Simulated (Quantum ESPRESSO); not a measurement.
# MgO (Periclase): what a setting does to the phonons, part 2 of 8

Which settings are enough for the phonons of MgO (Periclase)?

Quantum ESPRESSO 7.5; DFT LDA, scalar-relativistic, plane waves, PseudoDojo norm-conserving pseudopotentials.

So far. Step 2 (A first look): A gap of 4.7 eV opens on this mesh, so the crystal is taken as an insulator; the start stands at -6.5 GPa. Step 4 (Self-consistent run for the response): The cell stands at -0.046 GPa, close enough for phonons. The relaxed cell has a = 4.160 Å (conventional setting).

The database entry behind the starting cell differs from later determinations by our own check (about 0.1 % long), so it need not match the best structure at ambient conditions.

## (5) Zone-centre response

At q = 0 one unit cell holds all displacements; symmetry groups them into irreducible representations that are solved one by one. The response to a field gives ε∞ and the Born charges, which polar modes need.

The input, ph.in:

```
phonons
&inputph
   prefix = 'x'
   outdir = './tmp'
   fildyn = 'g.dyn'
   tr2_ph = 1.0d-18
   epsil = .true.
/
0.000000000000 0.000000000000 0.000000000000
```

Started as:

```bash
OMP_NUM_THREADS=1 mpirun -n 4 ph.x -nk 4 -in ph.in > ph.out
```

The log of the run:

```text
[banners, grids, parts of the stress and lines that vanish by symmetry left out]
[banner, memory and clock lines left out]
Program PHONON v.7.5

     ./tmp/x.save/

     IMPORTANT: XC functional enforced from input :
     Exchange-correlation= PW
                           (   1   4   0   0   0   0   0)
     Any further DFT definition will be discarded
     Please, verify this is what you really want

     G-vector sticks info

     Reading collected, re-writing distributed wavefunctions in ./tmp/

     Number and degeneracy of irreps per q-point
       N         xq(1)         xq(2)         xq(3)   N irreps
       1   0.000000000   0.000000000   0.000000000       2
        3   3

     Calculation of q =    0.0000000   0.0000000   0.0000000

     phonons

     bravais-lattice index     =            0
     lattice parameter (alat)  =       5.5590  a.u.
     unit-cell volume          =     121.4713 (a.u.)^3
     number of atoms/cell      =            2
     number of atomic types    =            2
     kinetic-energy cut-off    =      84.0000  Ry
     charge density cut-off    =     336.0000  Ry
     convergence threshold     =      1.0E-18
     beta                      =       0.7000
     number of iterations used =            4
     Exchange-correlation= PW
                           (   1   4   0   0   0   0   0)

     celldm(1)=    5.55899  celldm(2)=    0.00000  celldm(3)=    0.00000
     celldm(4)=    0.00000  celldm(5)=    0.00000  celldm(6)=    0.00000

     crystal axes: (cart. coord. in units of alat)
               a(1) = ( -0.7071  0.0000  0.7071 )
               a(2) = (  0.0000  0.7071  0.7071 )
               a(3) = ( -0.7071  0.7071  0.0000 )

     reciprocal axes: (cart. coord. in units 2 pi/alat)
               b(1) = ( -0.7071 -0.7071  0.7071 )
               b(2) = (  0.7071  0.7071  0.7071 )
               b(3) = ( -0.7071  0.7071 -0.7071 )

     Atoms inside the unit cell:

     Cartesian axes

     site n.  atom      mass           positions (alat units)
        1  Mg     24.3050   tau(    1) = (    0.00000    0.00000    0.00000  )
        2  O      15.9990   tau(    2) = (   -0.70711    0.70711    0.70711  )

     Computing dynamical matrix for
                    q = (   0.0000000   0.0000000   0.0000000 )

     49 Sym.Ops. (with q -> -q+G )

     G cutoff =  263.0098  (  12627 G-vectors)     FFT grid: ( 36, 36, 36)
     number of k points=    72
                       cart. coord. in units 2pi/alat
        k(    1) = (   0.0000000   0.0000000   0.0000000), wk =   0.0011574
        k(    2) = (  -0.0589256   0.0589256  -0.0589256), wk =   0.0092593
        k(    3) = (  -0.1178511   0.1178511  -0.1178511), wk =   0.0092593
        [... further k-points left out ...]

     PseudoPot. # 1 for Mg read from file:
     ./pseudo/Mg.upf
     Pseudo is Norm-conserving, Zval = 10.0
     Using radial grid of 1510 points,  4 beta functions with:
                l(1) =   0
                l(2) =   0
                l(3) =   1
                l(4) =   1

     PseudoPot. # 2 for O  read from file:
     ./pseudo/O.upf
     Pseudo is Norm-conserving + core correction, Zval =  6.0
     Using radial grid of  926 points,  5 beta functions with:
                l(1) =   0
                l(2) =   0
                l(3) =   1
                l(4) =   1
                l(5) =   2

     Mode symmetry, O_h (m-3m)  point group:

     Electric field:
     Dielectric constant
     Born effective charges as d Force / d E

     Atomic displacements:
     There are    2 irreducible representations

     Representation     1      3 modes -  To be done

     Representation     2      3 modes -  To be done

     Alpha used in Ewald sum =   2.8000

     Electric Fields Calculation

      iter #   1   av.it.:   6.0
      thresh= 1.000E-02 alpha_mix =  0.700 |ddv_scf|^2 =  1.726E-08

      iter #   2   av.it.:  11.4
      thresh= 1.314E-05 alpha_mix =  0.700 |ddv_scf|^2 =  1.868E-10

      iter #   3   av.it.:  11.6
      thresh= 1.367E-06 alpha_mix =  0.700 |ddv_scf|^2 =  1.304E-11

      iter #   4   av.it.:  11.6
      thresh= 3.611E-07 alpha_mix =  0.700 |ddv_scf|^2 =  1.756E-13

      iter #   5   av.it.:  11.5
      thresh= 4.191E-08 alpha_mix =  0.700 |ddv_scf|^2 =  6.468E-16

      iter #   6   av.it.:  11.7
      thresh= 2.543E-09 alpha_mix =  0.700 |ddv_scf|^2 =  2.353E-18

      iter #   7   av.it.:  12.1
      thresh= 1.534E-10 alpha_mix =  0.700 |ddv_scf|^2 =  4.514E-20

     End of electric fields calculation

          Dielectric constant in cartesian axis

          (       3.171221943       0.000000000       0.000000000 )
          (       0.000000000       3.171221943      -0.000000000 )
          (       0.000000000      -0.000000000       3.171221943 )

          Effective charges (d Force / dE) in cartesian axis without acoustic sum rule applied (asr)

           atom    1  Mg    Mean Z*:        1.97182
      Ex  (        1.97182        0.00000        0.00000 )
      Ey  (        0.00000        1.97182       -0.00000 )
      Ez  (       -0.00000       -0.00000        1.97182 )
           atom    2  O     Mean Z*:       -1.97155
      Ex  (       -1.97155        0.00000       -0.00000 )
      Ey  (       -0.00000       -1.97155       -0.00000 )
      Ez  (       -0.00000        0.00000       -1.97155 )

          Effective charges Sum: Mean:        0.00027
              0.00027        0.00000       -0.00000
              0.00000        0.00027        0.00000
             -0.00000       -0.00000        0.00027

          Effective charges (d Force / dE) in cartesian axis with asr applied:
           atom    1  Mg    Mean Z*:        1.97168
      E*x (        1.97168        0.00000        0.00000 )
      E*y (        0.00000        1.97168       -0.00000 )
      E*z (        0.00000       -0.00000        1.97168 )
           atom    2  O     Mean Z*:       -1.97168
      E*x (       -1.97168       -0.00000       -0.00000 )
      E*y (       -0.00000       -1.97168        0.00000 )
      E*z (       -0.00000        0.00000       -1.97168 )

     Representation #   1 modes #   1   2   3

     Self-consistent Calculation

      iter #   1   av.it.:   7.0
      thresh= 1.000E-02 alpha_mix =  0.700 |ddv_scf|^2 =  1.123E-06

      iter #   2   av.it.:  11.8
      thresh= 1.060E-04 alpha_mix =  0.700 |ddv_scf|^2 =  5.872E-09

      iter #   3   av.it.:  11.8
      thresh= 7.663E-06 alpha_mix =  0.700 |ddv_scf|^2 =  1.341E-10

      iter #   4   av.it.:  11.8
      thresh= 1.158E-06 alpha_mix =  0.700 |ddv_scf|^2 =  1.065E-12

      iter #   5   av.it.:  12.0
      thresh= 1.032E-07 alpha_mix =  0.700 |ddv_scf|^2 =  8.513E-16

      iter #   6   av.it.:  12.3
      thresh= 2.918E-09 alpha_mix =  0.700 |ddv_scf|^2 =  2.093E-17

      iter #   7   av.it.:  12.5
      thresh= 4.575E-10 alpha_mix =  0.700 |ddv_scf|^2 =  9.025E-20

     End of self-consistent calculation

     Convergence has been achieved

     Representation #   2 modes #   4   5   6

     Self-consistent Calculation

      iter #   1   av.it.:   7.8
      thresh= 1.000E-02 alpha_mix =  0.700 |ddv_scf|^2 =  4.370E-06

      iter #   2   av.it.:  11.9
      thresh= 2.090E-04 alpha_mix =  0.700 |ddv_scf|^2 =  1.825E-08

      iter #   3   av.it.:  12.4
      thresh= 1.351E-05 alpha_mix =  0.700 |ddv_scf|^2 =  8.709E-11

      iter #   4   av.it.:  12.1
      thresh= 9.332E-07 alpha_mix =  0.700 |ddv_scf|^2 =  5.190E-12

      iter #   5   av.it.:  12.2
      thresh= 2.278E-07 alpha_mix =  0.700 |ddv_scf|^2 =  2.986E-14

      iter #   6   av.it.:  12.1
      thresh= 1.728E-08 alpha_mix =  0.700 |ddv_scf|^2 =  4.349E-17

      iter #   7   av.it.:  11.8
      thresh= 6.595E-10 alpha_mix =  0.700 |ddv_scf|^2 =  3.111E-18

      iter #   8   av.it.:  12.3
      thresh= 1.764E-10 alpha_mix =  0.700 |ddv_scf|^2 =  5.433E-21

     End of self-consistent calculation

     Convergence has been achieved

     Number of q in the star =    1
     List of q in the star:
          1   0.000000000   0.000000000   0.000000000

          Dielectric constant in cartesian axis

          (       3.171221943       0.000000000       0.000000000 )
          (       0.000000000       3.171221943      -0.000000000 )
          (       0.000000000      -0.000000000       3.171221943 )

          Effective charges (d Force / dE) in cartesian axis without acoustic sum rule applied (asr)

           atom    1  Mg    Mean Z*:        1.97182
      Ex  (        1.97182        0.00000        0.00000 )
      Ey  (        0.00000        1.97182       -0.00000 )
      Ez  (       -0.00000       -0.00000        1.97182 )
           atom    2  O     Mean Z*:       -1.97155
      Ex  (       -1.97155        0.00000       -0.00000 )
      Ey  (       -0.00000       -1.97155       -0.00000 )
      Ez  (       -0.00000        0.00000       -1.97155 )

          Effective charges Sum: Mean:        0.00027
              0.00027        0.00000       -0.00000
              0.00000        0.00027        0.00000
             -0.00000       -0.00000        0.00027

          Effective charges (d Force / dE) in cartesian axis with asr applied:
           atom    1  Mg    Mean Z*:        1.97168
      E*x (        1.97168        0.00000        0.00000 )
      E*y (        0.00000        1.97168       -0.00000 )
      E*z (        0.00000       -0.00000        1.97168 )
           atom    2  O     Mean Z*:       -1.97168
      E*x (       -1.97168       -0.00000       -0.00000 )
      E*y (       -0.00000       -1.97168        0.00000 )
      E*z (       -0.00000        0.00000       -1.97168 )

     Diagonalizing the dynamical matrix

     q = (    0.000000000   0.000000000   0.000000000 )

 **************************************************************************
     freq (    1) =       0.104050 [THz] =       3.470729 [cm-1]
     freq (    2) =       0.104050 [THz] =       3.470729 [cm-1]
     freq (    3) =       0.104050 [THz] =       3.470729 [cm-1]
     freq (    4) =      12.269586 [THz] =     409.269332 [cm-1]
     freq (    5) =      12.269586 [THz] =     409.269332 [cm-1]
     freq (    6) =      12.269586 [THz] =     409.269332 [cm-1]
 **************************************************************************

     Mode symmetry, O_h (m-3m)  point group:

     freq (   1-   3) =          3.5  [cm-1]   --> T_1u G_15  G_4- I
     freq (   4-   6) =        409.3  [cm-1]   --> T_1u G_15  G_4- I
```

Wall time 3.4 min (4 MPI ranks of Arm Neoverse N1, shared host); 13 min of CPU time.

Read from the output:

```yaml
miss_of_the_charge_sum_rule: 2.70e-4 e
largest_acoustic_frequency_at_the_zone_centre_before_the_sum_rule: 3.47 cm⁻¹
highest_optical_zone_centre_mode_no_lo_to_term: 409.3 cm⁻¹
lowest_optical_zone_centre_mode: 409.3 cm⁻¹
mean_high_frequency_dielectric_constant: 3.171
largest_born_charge_in_size_third_of_the_trace: 1.972 e
```

Born charge (rows field, columns displacement), before the sum rule (e), principal values of the symmetric part by kind of site:

| atom | atoms with these values | low | middle | high | mean |
| --- | --- | --- | --- | --- | --- |
| Mg1 | 1 | 1.97 | 1.97 | 1.97 | 1.97 |
| O2 | 1 | -1.97 | -1.97 | -1.97 | -1.97 |

In full for O2:

```
-1.97  0.00  0.00
 0.00 -1.97  0.00
 0.00  0.00 -1.97
```

High-frequency dielectric tensor:

```
3.17 0.00 0.00
0.00 3.17 0.00
0.00 0.00 3.17
```

The acoustic modes at Γ come out as far as 3.5 cm⁻¹ from zero, where they should vanish, a small numerical error; the Born charges miss their sum rule by 2.7e-4 e, which is good.

## (6) Zone-centre analysis

A rigid shift of the crystal must cost nothing, but grids and finite bases break this; the acoustic sum rule is imposed before the matrix is diagonalised again. With Born charges the intensities follow, and the static dielectric tensor.

The input, dynmat.in:

```
&input
   fildyn = 'g.dyn'
   asr = 'simple'
   fileig = 'dynmat.eig'
   lperm = .true.
/
```

Started as:

```bash
dynmat.x -in dynmat.in > dynmat.out
```

The log of the run:

```text
[banner, memory and clock lines left out]
Program DYNMAT v.7.5

     Reading Dynamical Matrix from file g.dyn
     ...Force constants read
     ...epsilon and Z* read
     A direction for q was not specified:TO-LO splitting will be absent

     Polarizability (A^3 units)
     multiply by 0.580134 for Clausius-Mossotti correction
         3.110079    0.000000    0.000000
         0.000000    3.110079   -0.000000
         0.000000   -0.000000    3.110079

     IR activities are in (D/A)^2/amu units

# mode   [cm-1]    [THz]      IR
    1      0.00    0.0000    0.0000
    2      0.00    0.0000    0.0000
    3      0.00    0.0000    0.0000
    4    409.26   12.2693    9.2961
    5    409.26   12.2693    9.2961
    6    409.26   12.2693    9.2961

Electronic dielectric permittivity tensor (relative, adimensional)
         3.171222    0.000000    0.000000
         0.000000    3.171222   -0.000000
         0.000000   -0.000000    3.171222

 ... with zone-center polar mode contributions
         9.747478    0.000000   -0.000000
         0.000000    9.747478    0.000000
        -0.000000    0.000000    9.747478
```

Run time: 0.48 s. Hardware: 1 thread.

This step gave:

```yaml
mean_static_dielectric_constant: 9.748
```

Unit eigenvectors of the mass-weighted matrix after the sum rule; no LO-TO term. The modes at Γ (shares of kinetic energy by element, %):

| mode | frequency (cm⁻¹) | symmetry | Mg % | O % |
| --- | --- | --- | --- | --- |
| 1 | 0.0 | acoustic | 60 | 40 |
| 2 | 0.0 | acoustic | 60 | 40 |
| 3 | 0.0 | acoustic | 60 | 40 |
| 4 | 409.3 | T1u | 40 | 60 |
| 5 | 409.3 | T1u | 40 | 60 |
| 6 | 409.3 | T1u | 40 | 60 |

Displacements in mode 6 (409.3 cm⁻¹), the largest set to 1:
```
Mg1  0.00  0.00 -0.66
O2   0.00  0.00  1.00
```

Degenerate modes summed, no LO-TO term. Lines of the infrared spectrum (strongest = 100):

| position (cm⁻¹) | lines merged | label | IR intensity, relative |
| --- | --- | --- | --- |
| 409 | 3 | T1u | 100 |

Static dielectric tensor (ions relaxed, fixed cell):

```
9.75 0.00 0.00
0.00 9.75 0.00
0.00 0.00 9.75
```

The rule moves no optical mode by more than 0.1 cm⁻¹.

## (7) The LO-TO splitting (1 0 0)

A longitudinal polar mode sets up a macroscopic field that stiffens it; the term hangs on the direction from which q goes to zero.

The input, dynmat.in:

```
&input
   fildyn = 'g.dyn'
   asr = 'simple'
   fileig = 'dynmat.eig'
   q(1) = 1.0
   q(2) = 0.0
   q(3) = 0.0
/
```

Started as:

```bash
dynmat.x -in dynmat.in > dynmat.out
```

The log of the run:

```text
[banner, memory and clock lines left out]
Program DYNMAT v.7.5

     Reading Dynamical Matrix from file g.dyn
     ...Force constants read
     ...epsilon and Z* read

     Polarizability (A^3 units)
     multiply by 0.580134 for Clausius-Mossotti correction
         3.110079    0.000000    0.000000
         0.000000    3.110079   -0.000000
         0.000000   -0.000000    3.110079

     IR activities are in (D/A)^2/amu units

# mode   [cm-1]    [THz]      IR
    1     -0.00   -0.0000    0.0000
    2      0.00    0.0000    0.0000
    3      0.00    0.0000    0.0000
    4    409.26   12.2693    9.2961
    5    409.26   12.2693    9.2961
    6    717.52   21.5107    9.2961
```

Run time: 0.48 s. Hardware: 1 thread.

Numbers from this step:

```
highest mode moved by the LO-TO term : 717.5 cm⁻¹
```

Zone-centre frequencies as printed; negative means imaginary. Modes:

| mode | frequency (cm⁻¹) |
| --- | --- |
| 1 | 0 |
| 2 | 0 |
| 3 | 0 |
| 4 | 409.3 |
| 5 | 409.3 |
| 6 | 717.5 |

The field moves one mode, from 409 to 718 cm⁻¹; the others stay.

## (8) Ground state, cutoff 29 Ry

Energy, stress and frequencies converge at unlike rates, so the cutoff is scanned on the frequencies themselves.

The input, scf.in:

```
&control
   calculation = 'scf'
   prefix = 'x'
   outdir = './tmp'
   pseudo_dir = './pseudo'
   tprnfor = .true.
   tstress = .true.
/
&system
   ibrav = 0
   nat = 2
   ntyp = 2
   ecutwfc = 29.0
   occupations = 'fixed'
   nbnd = 10
/
&electrons
   conv_thr = 1.0d-12
   mixing_beta = 0.7
   electron_maxstep = 100
/
ATOMIC_SPECIES
 Mg     24.3050  Mg.upf
 O      15.9990  O.upf
CELL_PARAMETERS angstrom
    -2.080091125    0.000000000    2.080091125
     0.000000000    2.080091125    2.080091125
    -2.080091125    2.080091125    0.000000000
ATOMIC_POSITIONS crystal
 Mg     0.000000000   0.000000000   0.000000000
 O      0.500000000   0.500000000   0.500000000
K_POINTS automatic
 12 12 12 0 0 0
```

Started as:

```bash
OMP_NUM_THREADS=1 mpirun -n 4 pw.x -nk 4 -in scf.in > scf.out
```

The log of the run:

```text
[banners, grids, parts of the stress and lines that vanish by symmetry left out]
[banner, memory and clock lines left out]
Program PWSCF v.7.5

[...]
kinetic-energy cutoff     =      29.0000  Ry
     charge density cutoff     =     116.0000  Ry
     scf convergence threshold =      1.0E-12
[...]
Exchange-correlation= SLA  PW   NOGX NOGC
                           (   1   4   0   0   0   0   0)
[...]
48 Sym. Ops., with inversion, found
[...]
number of k points=    72
[...]
End of self-consistent calculation
[...]
highest occupied, lowest unoccupied level (ev):     8.8500   12.4679
!    total energy              =    -146.77340400 Ry
[...]
convergence has been achieved in  10 iterations
[...]
atom    1 type  1   force =     0.00000000    0.00000000    0.00000000
     atom    2 type  2   force =     0.00000000    0.00000000    0.00000000
     Total force =     0.000000     Total SCF correction =     0.000000
[...]
total   stress  (Ry/bohr**3)                   (kbar)     P=   -12703.60
[...]
XML data file, charge density, pseudopotentials, collected wavefunctions
```

Wall time 1.8 s (4 MPI ranks).

## (9) Zone-centre response, cutoff 29 Ry

It starts from a fresh copy of the ground state of step 8.

Changes to ph.in since step 5:

```diff
@@ -4,3 +4,3 @@
    outdir = './tmp'
-   fildyn = 'g.dyn'
+   fildyn = 's.dyn'
    tr2_ph = 1.0d-18
```

Started as:

```bash
OMP_NUM_THREADS=1 mpirun -n 4 ph.x -nk 4 -in ph.in > ph.out
```

The log of the run:

```text
[banners, grids, parts of the stress and lines that vanish by symmetry left out]
[banner, memory and clock lines left out]
Program PHONON v.7.5

[...]
Exchange-correlation= PW
                           (   1   4   0   0   0   0   0)
[...]
kinetic-energy cut-off    =      29.0000  Ry
     charge density cut-off    =     116.0000  Ry
     convergence threshold     =      1.0E-18
[...]
Exchange-correlation= PW
                           (   1   4   0   0   0   0   0)
[...]
q = (   0.0000000   0.0000000   0.0000000 )
     49 Sym.Ops. (with q -> -q+G )
     G cutoff =   90.8010  (   2637 G-vectors)     FFT grid: ( 20, 20, 20)
     number of k points=    72
[...]
Mode symmetry, O_h (m-3m)  point group:
[...]
Dielectric constant
[...]
End of electric fields calculation
          Dielectric constant in cartesian axis
          (       3.558798383      -0.000000000      -0.000000000 )
[...]
Ey  (        0.00000        2.62726       -0.00000 )
      Ez  (       -0.00000       -0.00000        2.62726 )
           atom    2  O     Mean Z*:       -1.84552
      Ex  (       -1.84552       -0.00000        0.00000 )
      Ey  (        0.00000       -1.84552        0.00000 )
      Ez  (       -0.00000        0.00000       -1.84552 )
          Effective charges Sum: Mean:        0.78175
[...]
Effective charges (d Force / dE) in cartesian axis with asr applied:
           atom    1  Mg    Mean Z*:        2.23639
[...]
atom    2  O     Mean Z*:       -2.23639
[...]
q = (    0.000000000   0.000000000   0.000000000 )
[...]
freq (    1) =       1.231621 [THz] =      41.082457 [cm-1]
     freq (    2) =       1.231621 [THz] =      41.082457 [cm-1]
     freq (    3) =       1.231621 [THz] =      41.082457 [cm-1]
     freq (    4) =      20.743042 [THz] =     691.913395 [cm-1]
     freq (    5) =      20.743042 [THz] =     691.913395 [cm-1]
     freq (    6) =      20.743042 [THz] =     691.913395 [cm-1]
[...]
Mode symmetry, O_h (m-3m)  point group:
     freq (   1-   3) =         41.1  [cm-1]   --> T_1u G_15  G_4- I
     freq (   4-   6) =        691.9  [cm-1]   --> T_1u G_15  G_4- I
```

Run time: 20 s. Hardware: 4 MPI ranks.

## (10) Self-consistent run for the response, cutoff 42 Ry

Changes to scf.in since step 8:

```diff
@@ -12,3 +12,3 @@
    ntyp = 2
-   ecutwfc = 29.0
+   ecutwfc = 42.0
    occupations = 'fixed'
```

Started as:

```bash
OMP_NUM_THREADS=1 mpirun -n 4 pw.x -nk 4 -in scf.in > scf.out
```

The log of the run:

```text
[banners, grids, parts of the stress and lines that vanish by symmetry left out]
[banner, memory and clock lines left out]
Program PWSCF v.7.5

[...]
kinetic-energy cutoff     =      42.0000  Ry
     charge density cutoff     =     168.0000  Ry
     scf convergence threshold =      1.0E-12
[...]
Exchange-correlation= SLA  PW   NOGX NOGC
                           (   1   4   0   0   0   0   0)
[...]
48 Sym. Ops., with inversion, found
[...]
number of k points=    72
[...]
End of self-consistent calculation
[...]
highest occupied, lowest unoccupied level (ev):     8.4435   12.9894
!    total energy              =    -150.79377776 Ry
[...]
convergence has been achieved in   9 iterations
[...]
atom    1 type  1   force =    -0.00000000   -0.00000000    0.00000000
     atom    2 type  2   force =     0.00000000    0.00000000   -0.00000000
     Total force =     0.000000     Total SCF correction =     0.000000
[...]
total   stress  (Ry/bohr**3)                   (kbar)     P=    -4859.91
[...]
XML data file, charge density, pseudopotentials, collected wavefunctions
```

Wall time 3.2 s (4 MPI ranks).

[end of part 2 of 8]

[Host names and launcher messages were left out of these logs when they were recorded.]

[Logs are printed without paths, hosts, clocks, repeated set-up lines and the standing remarks that a program may print on its own settings, such as how far it seeks lower states.]

[Hosts, paths, dates, database ids (printed as entryN), source tags and the programs' standing remarks are cut or masked in the printed files.]
